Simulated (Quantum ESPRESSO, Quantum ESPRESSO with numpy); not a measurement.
# BN: deformation potentials from strained cells, part 2 of 2

Wanted: volume and shear deformation potentials of BN, with elastic constants from the same runs. The cell was relaxed beforehand at this level; its volume lies 5.5 % under that of the starting entry.

Quantum ESPRESSO 7.5; DFT LDA, scalar-relativistic, plane waves, PseudoDojo norm-conserving pseudopotentials.

So far. Step 2 (Ground state): At this level the gap is 4.19 eV on the k-mesh of the self-consistent run, which can miss the band edges. Step 3 (Curvature at the band edges): The refined gap is 3.980 eV, 213 meV under the value on the ground-state mesh, which misses an extremum.

## (9) Strained cell: along x, +1 %

Contents of bands.in:

```
&control
  verbosity = 'high'
   calculation = 'bands'
   prefix = 'x'
   outdir = './tmp'
   pseudo_dir = './pseudo'
/
&system
  nbnd = 10
   ibrav = 0
   nat = 2
   ntyp = 2
   ecutwfc = 84.0
   occupations = 'fixed'
/
&electrons
  diago_full_acc = .true.
  diago_thr_init = 1.0d-9
   conv_thr = 1.0d-10
   mixing_beta = 0.7
   electron_maxstep = 100
/
ATOMIC_SPECIES
 B      10.8100  B.upf
 N      14.0070  N.upf
CELL_PARAMETERS angstrom
     1.256802658    0.718431043    3.221453059
    -1.256802658    0.718431043    3.221453059
     0.000000000   -1.436862085    3.221453059
ATOMIC_POSITIONS crystal
 B      0.000605647   0.000605647  -0.000446350
 N      0.666961353   0.666961353   0.668013350
K_POINTS crystal
 9
   0.000000000  0.500000000  0.500000000 1
   0.500000000  0.000000000  0.500000000 1
   0.500000000  0.500000000  0.000000000 1
  -0.008181342 -0.318265848  0.295755596 1
  -0.008181342  0.295755596 -0.318265848 1
  -0.318265848 -0.008181342  0.295755596 1
   0.295755596 -0.008181342 -0.318265848 1
  -0.318265848  0.295755596 -0.008181342 1
   0.295755596 -0.318265848 -0.008181342 1
```

Launch:

```bash
$ OMP_NUM_THREADS=1 mpirun -n 4 pw.x -nk 4 -in bands.in > bands.out
```

The log of the run:

```text
[banner, memory and clock lines left out]
Program PWSCF v.7.5

     Atomic positions and unit cell read from directory:
     ./tmp/x.save/

     Message from routine setup:
     using ibrav=0 with symmetry is DISCOURAGED, use correct ibrav instead

     G-vector sticks info

     bravais-lattice index     =            0
     lattice parameter (alat)  =       6.6741  a.u.
     unit-cell volume          =     117.7747 (a.u.)^3
     number of atoms/cell      =            2
     number of atomic types    =            2
     number of electrons       =         8.00
[...]
-9.4959  -4.0013   0.6567   3.4590   8.7747  14.8313  19.0288  22.7133
    25.5049  26.2645

          k = 0.0000 0.8193 0.3654 (  1532 PWs)   bands (ev):

    -9.4243  -3.9549   0.4816   3.5377   8.8507  14.5156  19.0222  22.7376
    25.6818  26.3572

          k = 0.4357-0.7521-0.0112 (  1534 PWs)   bands (ev):

    -9.0141  -3.2737  -2.0427   4.8494   9.5158  16.8759  17.7268  20.6781
    22.5298  25.6995

     [... levels at further points cut ...]
          k = 0.8627-0.0050-0.0112 (  1530 PWs)   bands (ev):

    -9.0375  -3.2644  -2.0260   4.8446   9.5255  16.8373  17.6754  20.8462
    22.6627  25.4921

     XML data file, pseudopotentials, collected wavefunctions
```

Run time: 1.4 s. Hardware: 4 MPI ranks of Arm Neoverse V1, shared host; peak memory 0.13 GiB.

From the highest filled level of the list; bands 1 to 4 are filled. Levels at the listed points:

```tsv
k1	k2	k3	band 2 (eV)	band 3 (eV)	band 4 (eV)	band 5 (eV)	band 6 (eV)	band 7 (eV)
0	0.5	0.5	-8.851	-4.194	-1.391	3.925	9.981	14.18
0.5	0	0.5	-8.851	-4.194	-1.391	3.925	9.981	14.18
0.5	0.5	0	-8.805	-4.369	-1.312	4	9.665	14.17
-0.0082	-0.3183	0.2958	-8.124	-6.893	-9.00e-4	4.666	12.03	12.88
-0.0082	0.2958	-0.3183	-8.121	-6.899	0	4.665	12.03	12.88
-0.3183	-0.0082	0.2958	-8.124	-6.893	-9.00e-4	4.666	12.03	12.88
0.2958	-0.0082	-0.3183	-8.121	-6.899	0	4.665	12.03	12.88
-0.3183	0.2958	-0.0082	-8.115	-6.876	-0.0057	4.675	11.99	12.83
0.2958	-0.3183	-0.0082	-8.115	-6.876	-0.0057	4.675	11.99	12.83
```

## (10) Ground state of the strained cell: along x, -1 %

The opposite sign, so that central differences cancel the even orders.

The cell differs from the one that the last finished run ended in (a 3.532 → 3.523 Å, b 3.532 → 3.523 Å, γ 41.7 → 40.9°).

Contents of relax.in:

```
&control
   calculation = 'relax'
   prefix = 'x'
   outdir = './tmp'
   pseudo_dir = './pseudo'
   tprnfor = .true.
   tstress = .true.
   forc_conv_thr = 1.5d-04
   etot_conv_thr = 1.0d-06
   nstep = 40
/
&system
   ibrav = 0
   nat = 2
   ntyp = 2
   ecutwfc = 84.0
   occupations = 'fixed'
   nbnd = 6
/
&electrons
   conv_thr = 1.0d-10
   mixing_beta = 0.7
   electron_maxstep = 100
/
&ions
/
ATOMIC_SPECIES
 B      10.8100  B.upf
 N      14.0070  N.upf
CELL_PARAMETERS angstrom
     1.231915477    0.718431043    3.221453059
    -1.231915477    0.718431043    3.221453059
     0.000000000   -1.436862085    3.221453059
ATOMIC_POSITIONS crystal
 B      0.000260994   0.000260994   0.000260994
 N      0.667306006   0.667306006   0.667306006
K_POINTS automatic
 9 9 9 0 0 0
```

Launch:

```bash
$ OMP_NUM_THREADS=1 mpirun -n 4 pw.x -nk 4 -in relax.in > relax.out
```

The log of the run:

```text
[banner, memory and clock lines left out]
Program PWSCF v.7.5

     Message from routine setup:
     using ibrav=0 with symmetry is DISCOURAGED, use correct ibrav instead

     G-vector sticks info

     bravais-lattice index     =            0
     lattice parameter (alat)  =       6.6575  a.u.
     unit-cell volume          =     115.4425 (a.u.)^3
     number of atoms/cell      =            2
     number of atomic types    =            2
     number of electrons       =         8.00
[...]
Gradient error          =      1.9E-05 Ry/Bohr

     bfgs converged in   4 scf cycles and   3 bfgs steps
     (criteria: energy <  1.0E-06 Ry, force <  1.5E-04 Ry/Bohr)

     End of BFGS Geometry Optimization

     Final energy             =     -26.8425944640 Ry

     File ./tmp/x.bfgs deleted, as requested
Begin final coordinates

ATOMIC_POSITIONS (crystal)
B               -0.0001201894       -0.0001201894        0.0010316384
N                0.6676871894        0.6676871894        0.6665353616
End final coordinates

     XML data file, charge density, pseudopotentials, collected wavefunctions
[key lines of the parts left out:]
!    total energy              =     -26.84259446 Ry
convergence has been achieved in   3 iterations
```

It took 35 s on 4 MPI ranks; peak memory 0.13 GiB.

No atom moved by 0.005 Å in the relaxation.

## (11) Strained cell: along x, -1 %

Changes to bands.in since step 9:

```diff
@@ -26,8 +26,8 @@
 CELL_PARAMETERS angstrom
-     1.256802658    0.718431043    3.221453059
-    -1.256802658    0.718431043    3.221453059
+     1.231915477    0.718431043    3.221453059
+    -1.231915477    0.718431043    3.221453059
      0.000000000   -1.436862085    3.221453059
 ATOMIC_POSITIONS crystal
- B      0.000605647   0.000605647  -0.000446350
- N      0.666961353   0.666961353   0.668013350
+ B     -0.000120189  -0.000120189   0.001031638
+ N      0.667687189   0.667687189   0.666535362
 K_POINTS crystal
```

Launch:

```bash
$ OMP_NUM_THREADS=1 mpirun -n 4 pw.x -nk 4 -in bands.in > bands.out
```

The log of the run:

```text
[banner, memory and clock lines left out]
Program PWSCF v.7.5

     Atomic positions and unit cell read from directory:
     ./tmp/x.save/

     Message from routine setup:
     using ibrav=0 with symmetry is DISCOURAGED, use correct ibrav instead

     G-vector sticks info

     bravais-lattice index     =            0
     lattice parameter (alat)  =       6.6575  a.u.
     unit-cell volume          =     115.4425 (a.u.)^3
     number of atoms/cell      =            2
     number of atomic types    =            2
     number of electrons       =         8.00
[...]
-9.3557  -3.9104   0.6718   3.6667   9.0627  15.1263  19.3664  23.0864
    26.1018  27.0968

          k = 0.0000 0.8173 0.3645 (  1508 PWs)   bands (ev):

    -9.4314  -3.9592   0.8569   3.5865   8.9792  15.4513  19.3727  23.0658
    25.9510  26.9843

          k = 0.4434-0.7502-0.0112 (  1506 PWs)   bands (ev):

    -8.9135  -3.2374  -1.9042   5.0252   9.7803  17.1855  17.9857  21.2522
    23.2961  26.1309

     [... levels at further points cut ...]
          k = 0.8780-0.0050-0.0112 (  1504 PWs)   bands (ev):

    -8.8885  -3.2458  -1.9238   5.0312   9.7705  17.2189  18.0506  21.0992
    23.1249  26.3104

     XML data file, pseudopotentials, collected wavefunctions
```

Elapsed: 1.4 s, on 4 MPI ranks; peak memory 0.13 GiB; 5.3 s of CPU time.

From the highest filled level of the list; bands 1 to 4 are filled. Levels at the listed points:

```tsv
k1	k2	k3	band 2 (eV)	band 3 (eV)	band 4 (eV)	band 5 (eV)	band 6 (eV)	band 7 (eV)
0	0.5	0.5	-8.942	-4.359	-1.365	4.032	10.1	14.34
0.5	0	0.5	-8.942	-4.359	-1.365	4.032	10.1	14.34
0.5	0.5	0	-8.99	-4.174	-1.445	3.948	10.42	14.34
-0.0082	-0.3183	0.2958	-8.269	-6.935	-0.006	4.749	12.15	12.95
-0.0082	0.2958	-0.3183	-8.272	-6.93	-0.0069	4.75	12.15	12.95
-0.3183	-0.0082	0.2958	-8.269	-6.935	-0.006	4.749	12.15	12.95
0.2958	-0.0082	-0.3183	-8.272	-6.93	-0.0069	4.75	12.15	12.95
-0.3183	0.2958	-0.0082	-8.277	-6.955	0	4.739	12.19	13.02
0.2958	-0.3183	-0.0082	-8.277	-6.955	0	4.739	12.19	13.02
```

## (12) Ground state of the strained cell: along z, +1 %

A stretch along z gives the potentials and stresses for that axis.

The cell differs from the one that the last finished run ended in (a 3.523 → 3.557 Å, b 3.523 → 3.557 Å, c 3.527 → 3.557 Å, α 41.2 → 41.0°, β 41.2 → 41.0°).

Changes to relax.in since step 10:

```diff
@@ -30,5 +30,5 @@
 CELL_PARAMETERS angstrom
-     1.231915477    0.718431043    3.221453059
-    -1.231915477    0.718431043    3.221453059
-     0.000000000   -1.436862085    3.221453059
+     1.244359068    0.718431043    3.253667590
+    -1.244359068    0.718431043    3.253667590
+     0.000000000   -1.436862085    3.253667590
 ATOMIC_POSITIONS crystal
```

Launch:

```bash
$ OMP_NUM_THREADS=1 mpirun -n 4 pw.x -nk 4 -in relax.in > relax.out
```

The log of the run:

```text
[banner, memory and clock lines left out]
Program PWSCF v.7.5

     Message from routine setup:
     using ibrav=0 with symmetry is DISCOURAGED, use correct ibrav instead

     G-vector sticks info

     bravais-lattice index     =            0
     lattice parameter (alat)  =       6.7214  a.u.
     unit-cell volume          =     117.7747 (a.u.)^3
     number of atoms/cell      =            2
     number of atomic types    =            2
     number of electrons       =         8.00
[...]
Gradient error          =      9.2E-05 Ry/Bohr

     bfgs converged in   2 scf cycles and   1 bfgs steps
     (criteria: energy <  1.0E-06 Ry, force <  1.5E-04 Ry/Bohr)

     End of BFGS Geometry Optimization

     Final energy             =     -26.8429579278 Ry

     File ./tmp/x.bfgs deleted, as requested
Begin final coordinates

ATOMIC_POSITIONS (crystal)
B                0.0002720085        0.0002720085        0.0002720085
N                0.6672949915        0.6672949915        0.6672949915
End final coordinates

     XML data file, charge density, pseudopotentials, collected wavefunctions
[key lines of the parts left out:]
!    total energy              =     -26.84295793 Ry
convergence has been achieved in   3 iterations
```

It took 8.7 s on 4 MPI ranks; peak memory 0.13 GiB.

## (13) Strained cell: along z, +1 %

Changes to bands.in since step 11:

```diff
@@ -26,8 +26,8 @@
 CELL_PARAMETERS angstrom
-     1.231915477    0.718431043    3.221453059
-    -1.231915477    0.718431043    3.221453059
-     0.000000000   -1.436862085    3.221453059
+     1.244359068    0.718431043    3.253667590
+    -1.244359068    0.718431043    3.253667590
+     0.000000000   -1.436862085    3.253667590
 ATOMIC_POSITIONS crystal
- B     -0.000120189  -0.000120189   0.001031638
- N      0.667687189   0.667687189   0.666535362
+ B      0.000272008   0.000272008   0.000272008
+ N      0.667294992   0.667294992   0.667294992
 K_POINTS crystal
```

Launch:

```bash
$ OMP_NUM_THREADS=1 mpirun -n 4 pw.x -nk 4 -in bands.in > bands.out
```

The log of the run:

```text
[banner, memory and clock lines left out]
Program PWSCF v.7.5

     Atomic positions and unit cell read from directory:
     ./tmp/x.save/

     Message from routine setup:
     using ibrav=0 with symmetry is DISCOURAGED, use correct ibrav instead

     G-vector sticks info

     bravais-lattice index     =            0
     lattice parameter (alat)  =       6.7214  a.u.
     unit-cell volume          =     117.7747 (a.u.)^3
     number of atoms/cell      =            2
     number of atomic types    =            2
     number of electrons       =         8.00
[...]
-9.5405  -4.0713   0.5578   3.4726   8.8301  14.8781  19.0044  22.6240
    25.5399  26.5653

          k = 0.0000 0.8251 0.3644 (  1536 PWs)   bands (ev):

    -9.5405  -4.0713   0.5578   3.4726   8.8301  14.8781  19.0044  22.6240
    25.5399  26.5653

          k = 0.4432-0.7574-0.0112 (  1538 PWs)   bands (ev):

    -9.0714  -3.3622  -2.0884   4.8227   9.5376  16.9079  17.7068  20.8094
    22.7598  25.6710

     [... levels at further points cut ...]
          k = 0.8775-0.0051-0.0112 (  1538 PWs)   bands (ev):

    -9.0714  -3.3622  -2.0884   4.8227   9.5376  16.9079  17.7068  20.8094
    22.7598  25.6710

     XML data file, pseudopotentials, collected wavefunctions
```

The job ended after 1.4 s (4 MPI ranks; peak memory 0.13 GiB; 5.2 s of CPU time).

From the highest filled level of the list; bands 1 to 4 are filled. Levels at the listed points:

```tsv
k1	k2	k3	band 2 (eV)	band 3 (eV)	band 4 (eV)	band 5 (eV)	band 6 (eV)	band 7 (eV)
0	0.5	0.5	-8.894	-4.265	-1.35	4.007	10.06	14.18
0.5	0	0.5	-8.894	-4.265	-1.35	4.007	10.06	14.18
0.5	0.5	0	-8.894	-4.265	-1.35	4.007	10.06	14.18
-0.0082	-0.3183	0.2958	-8.185	-6.911	0	4.715	12.09	12.88
-0.0082	0.2958	-0.3183	-8.185	-6.911	0	4.715	12.09	12.88
-0.3183	-0.0082	0.2958	-8.185	-6.911	0	4.715	12.09	12.88
0.2958	-0.0082	-0.3183	-8.185	-6.911	0	4.715	12.09	12.88
-0.3183	0.2958	-0.0082	-8.185	-6.911	0	4.715	12.09	12.88
0.2958	-0.3183	-0.0082	-8.185	-6.911	0	4.715	12.09	12.88
```

## (14) Ground state of the strained cell: along z, -1 %

The same strain reversed: the difference of the two runs gives the linear term.

The cell differs from the one that the last finished run ended in (a 3.557 → 3.498 Å, b 3.557 → 3.498 Å, c 3.557 → 3.498 Å, α 41.0 → 41.7°, β 41.0 → 41.7°, γ 41.0 → 41.7°).

Changes to relax.in since step 12:

```diff
@@ -30,5 +30,5 @@
 CELL_PARAMETERS angstrom
-     1.244359068    0.718431043    3.253667590
-    -1.244359068    0.718431043    3.253667590
-     0.000000000   -1.436862085    3.253667590
+     1.244359068    0.718431043    3.189238528
+    -1.244359068    0.718431043    3.189238528
+     0.000000000   -1.436862085    3.189238529
 ATOMIC_POSITIONS crystal
```

Launch:

```bash
$ OMP_NUM_THREADS=1 mpirun -n 4 pw.x -nk 4 -in relax.in > relax.out
```

The log of the run:

```text
[banner, memory and clock lines left out]
Program PWSCF v.7.5

     Message from routine setup:
     using ibrav=0 with symmetry is DISCOURAGED, use correct ibrav instead

     G-vector sticks info

     bravais-lattice index     =            0
     lattice parameter (alat)  =       6.6102  a.u.
     unit-cell volume          =     115.4425 (a.u.)^3
     number of atoms/cell      =            2
     number of atomic types    =            2
     number of electrons       =         8.00
[...]
Gradient error          =      1.2E-04 Ry/Bohr

     bfgs converged in   2 scf cycles and   1 bfgs steps
     (criteria: energy <  1.0E-06 Ry, force <  1.5E-04 Ry/Bohr)

     End of BFGS Geometry Optimization

     Final energy             =     -26.8429559845 Ry

     File ./tmp/x.bfgs deleted, as requested
Begin final coordinates

ATOMIC_POSITIONS (crystal)
B                0.0002466807        0.0002466807        0.0002466807
N                0.6673203193        0.6673203193        0.6673203193
End final coordinates

     XML data file, charge density, pseudopotentials, collected wavefunctions
[key lines of the parts left out:]
!    total energy              =     -26.84295598 Ry
convergence has been achieved in   3 iterations
```

The job ended after 9.6 s (4 MPI ranks; peak memory 0.13 GiB; 38 s of CPU time).

## (15) Strained cell: along z, -1 %

Changes to bands.in since step 13:

```diff
@@ -26,8 +26,8 @@
 CELL_PARAMETERS angstrom
-     1.244359068    0.718431043    3.253667590
-    -1.244359068    0.718431043    3.253667590
-     0.000000000   -1.436862085    3.253667590
+     1.244359068    0.718431043    3.189238528
+    -1.244359068    0.718431043    3.189238528
+     0.000000000   -1.436862085    3.189238529
 ATOMIC_POSITIONS crystal
- B      0.000272008   0.000272008   0.000272008
- N      0.667294992   0.667294992   0.667294992
+ B      0.000246681   0.000246681   0.000246681
+ N      0.667320319   0.667320319   0.667320319
 K_POINTS crystal
```

Launch:

```bash
$ OMP_NUM_THREADS=1 mpirun -n 4 pw.x -nk 4 -in bands.in > bands.out
```

The log of the run:

```text
[banner, memory and clock lines left out]
Program PWSCF v.7.5

     Atomic positions and unit cell read from directory:
     ./tmp/x.save/

     Message from routine setup:
     using ibrav=0 with symmetry is DISCOURAGED, use correct ibrav instead

     G-vector sticks info

     bravais-lattice index     =            0
     lattice parameter (alat)  =       6.6102  a.u.
     unit-cell volume          =     115.4425 (a.u.)^3
     number of atoms/cell      =            2
     number of atomic types    =            2
     number of electrons       =         8.00
[...]
-9.3117  -3.8404   0.7722   3.6516   9.0047  15.0781  19.3949  23.1846
    26.0951  26.7775

          k = 0.0000 0.8115 0.3656 (  1502 PWs)   bands (ev):

    -9.3117  -3.8404   0.7722   3.6516   9.0047  15.0781  19.3949  23.1846
    26.0951  26.7775

          k = 0.4358-0.7449-0.0112 (  1510 PWs)   bands (ev):

    -8.8552  -3.1463  -1.8625   5.0526   9.7579  17.1589  18.0103  21.1414
    23.0341  26.1610

     [... levels at further points cut ...]
          k = 0.8630-0.0050-0.0112 (  1510 PWs)   bands (ev):

    -8.8552  -3.1463  -1.8625   5.0526   9.7579  17.1589  18.0103  21.1414
    23.0341  26.1610

     XML data file, pseudopotentials, collected wavefunctions
```

The job ended after 1.4 s (4 MPI ranks; peak memory 0.13 GiB; 5.2 s of CPU time).

From the highest filled level of the list; bands 1 to 4 are filled. Levels at the listed points:

```tsv
k1	k2	k3	band 2 (eV)	band 3 (eV)	band 4 (eV)	band 5 (eV)	band 6 (eV)	band 7 (eV)
0	0.5	0.5	-8.893	-4.28	-1.401	3.952	10.03	14.34
0.5	0	0.5	-8.893	-4.28	-1.401	3.952	10.03	14.34
0.5	0.5	0	-8.893	-4.28	-1.401	3.952	10.03	14.34
-0.0082	-0.3183	0.2958	-8.199	-6.915	0	4.705	12.11	12.96
-0.0082	0.2958	-0.3183	-8.199	-6.915	0	4.705	12.11	12.96
-0.3183	-0.0082	0.2958	-8.199	-6.915	0	4.705	12.11	12.96
0.2958	-0.0082	-0.3183	-8.199	-6.915	0	4.705	12.11	12.96
-0.3183	0.2958	-0.0082	-8.199	-6.915	0	4.705	12.11	12.96
0.2958	-0.3183	-0.0082	-8.199	-6.915	0	4.705	12.11	12.96
```

## (16) Deformation potentials

Levels of different cells share no zero. Differences between bands need none; single edges are taken against the potential at the nuclei.

This step: DFT LDA, scalar-relativistic, plane waves, PseudoDojo norm-conserving pseudopotentials (Quantum ESPRESSO with numpy post-processing).

This step gave:

```
modulus for uniform scaling (Voigt)     : 257.9 GPa
conduction volume potential             : 2.771 eV, from the electrostatic potential at the nuclei
valence volume potential                : 3.715 eV, from the electrostatic potential at the nuclei
longitudinal constants                  : 926.6, 926.6, 29.8 GPa, along x, y and z of the run's Cartesian frame, ions relaxed
effective acoustic potentials           : 3.79, 4.05 eV, electrons and holes, as the scattering model takes them: the volume part, with a shear part where a uniaxial potential or b and d were obtained; below cubic symmetry the r.m.s. over the strain directions that were run, each counted once
bulk modulus                            : 28.4 GPa
volume deformation potential of the gap : -0.944 eV, dE_gap/dlnV
```

Central differences at +-0.01; hydro per unit volume strain; mean over a degenerate set; potential at the nuclei: smooth potential under a Gaussian of 0.2 Å, mean over atoms; neither reference gives absolute potentials. Deformation, by row:

```tsv
strain	band	point	kx (Å⁻¹)	ky (Å⁻¹)	kz (Å⁻¹)	dE/d(strain), from the electrostatic potential at the nuclei (eV)	the same from the deepest semicore band (eV)	lowest branch less the mean (eV)	highest branch less the mean (eV)
hydro	conduction	F	-1.262	-0.729	0.65	2.771	-	-	-
hydro	valence	(0.01,0.32,-0.3)	0.783	-1.338	-0.02	3.715	-	-	-
xx	conduction	F	-1.262	-0.729	0.65	0.26	-	-	-
xx	conduction	F	0	1.458	0.65	8.237	-	-	-
xx	valence	(0.01,0.32,-0.3)	0.783	-1.338	-0.02	5.868	-	-	-
xx	valence	(0.01,0.32,-0.3)	-0.767	1.347	-0.02	5.96	-	-	-
xx	valence	(0.01,0.32,-0.3)	-1.55	-0.009	-0.02	5.329	-	-	-
zz	conduction	F	-1.262	-0.729	0.65	2.474	-	-	-
zz	valence	(0.01,0.32,-0.3)	0.783	-1.338	-0.02	-0.294	-	-	-
```

One per cent more volume, by uniform scaling, moves the gap of 3.98 eV by -9 meV.

## (17) Results

```
modulus for uniform scaling (Voigt)     : 257.9 GPa
conduction volume potential             : 2.771 eV, from the electrostatic potential at the nuclei
valence volume potential                : 3.715 eV, from the electrostatic potential at the nuclei
longitudinal constants                  : 926.6, 926.6, 29.8 GPa, along x, y and z of the run's Cartesian frame, ions relaxed
effective acoustic potentials           : 3.79, 4.05 eV, electrons and holes, as the scattering model takes them: the volume part, with a shear part where a uniaxial potential or b and d were obtained; below cubic symmetry the r.m.s. over the strain directions that were run, each counted once
bulk modulus                            : 28.4 GPa
volume deformation potential of the gap : -0.944 eV, dE_gap/dlnV
```

The gap changes by -0.94 eV per unit of uniform volume strain; no pressure coefficient is given, since the simple scheme used here fails for monoclinic and triclinic cells, for very soft cells and where levels near the edge can cross. Uniform shrinking of the cell opens the gap. Differences between bands need no reference. Shifts of a single edge depend on the reference, and the one used here is not absolute. A valley off the symmetry points is so flat that its masses mean little at room temperature.

[Launcher and loader lines and one remark on files are left out of these logs.]

[Logs are printed without paths, hosts, clocks, repeated set-up lines and the standing remarks that a program may print on its own settings, such as how far it seeks lower states.]

[Hosts, paths, dates, database ids (printed as entryN), source tags and the programs' standing remarks are cut or masked in the printed files.]
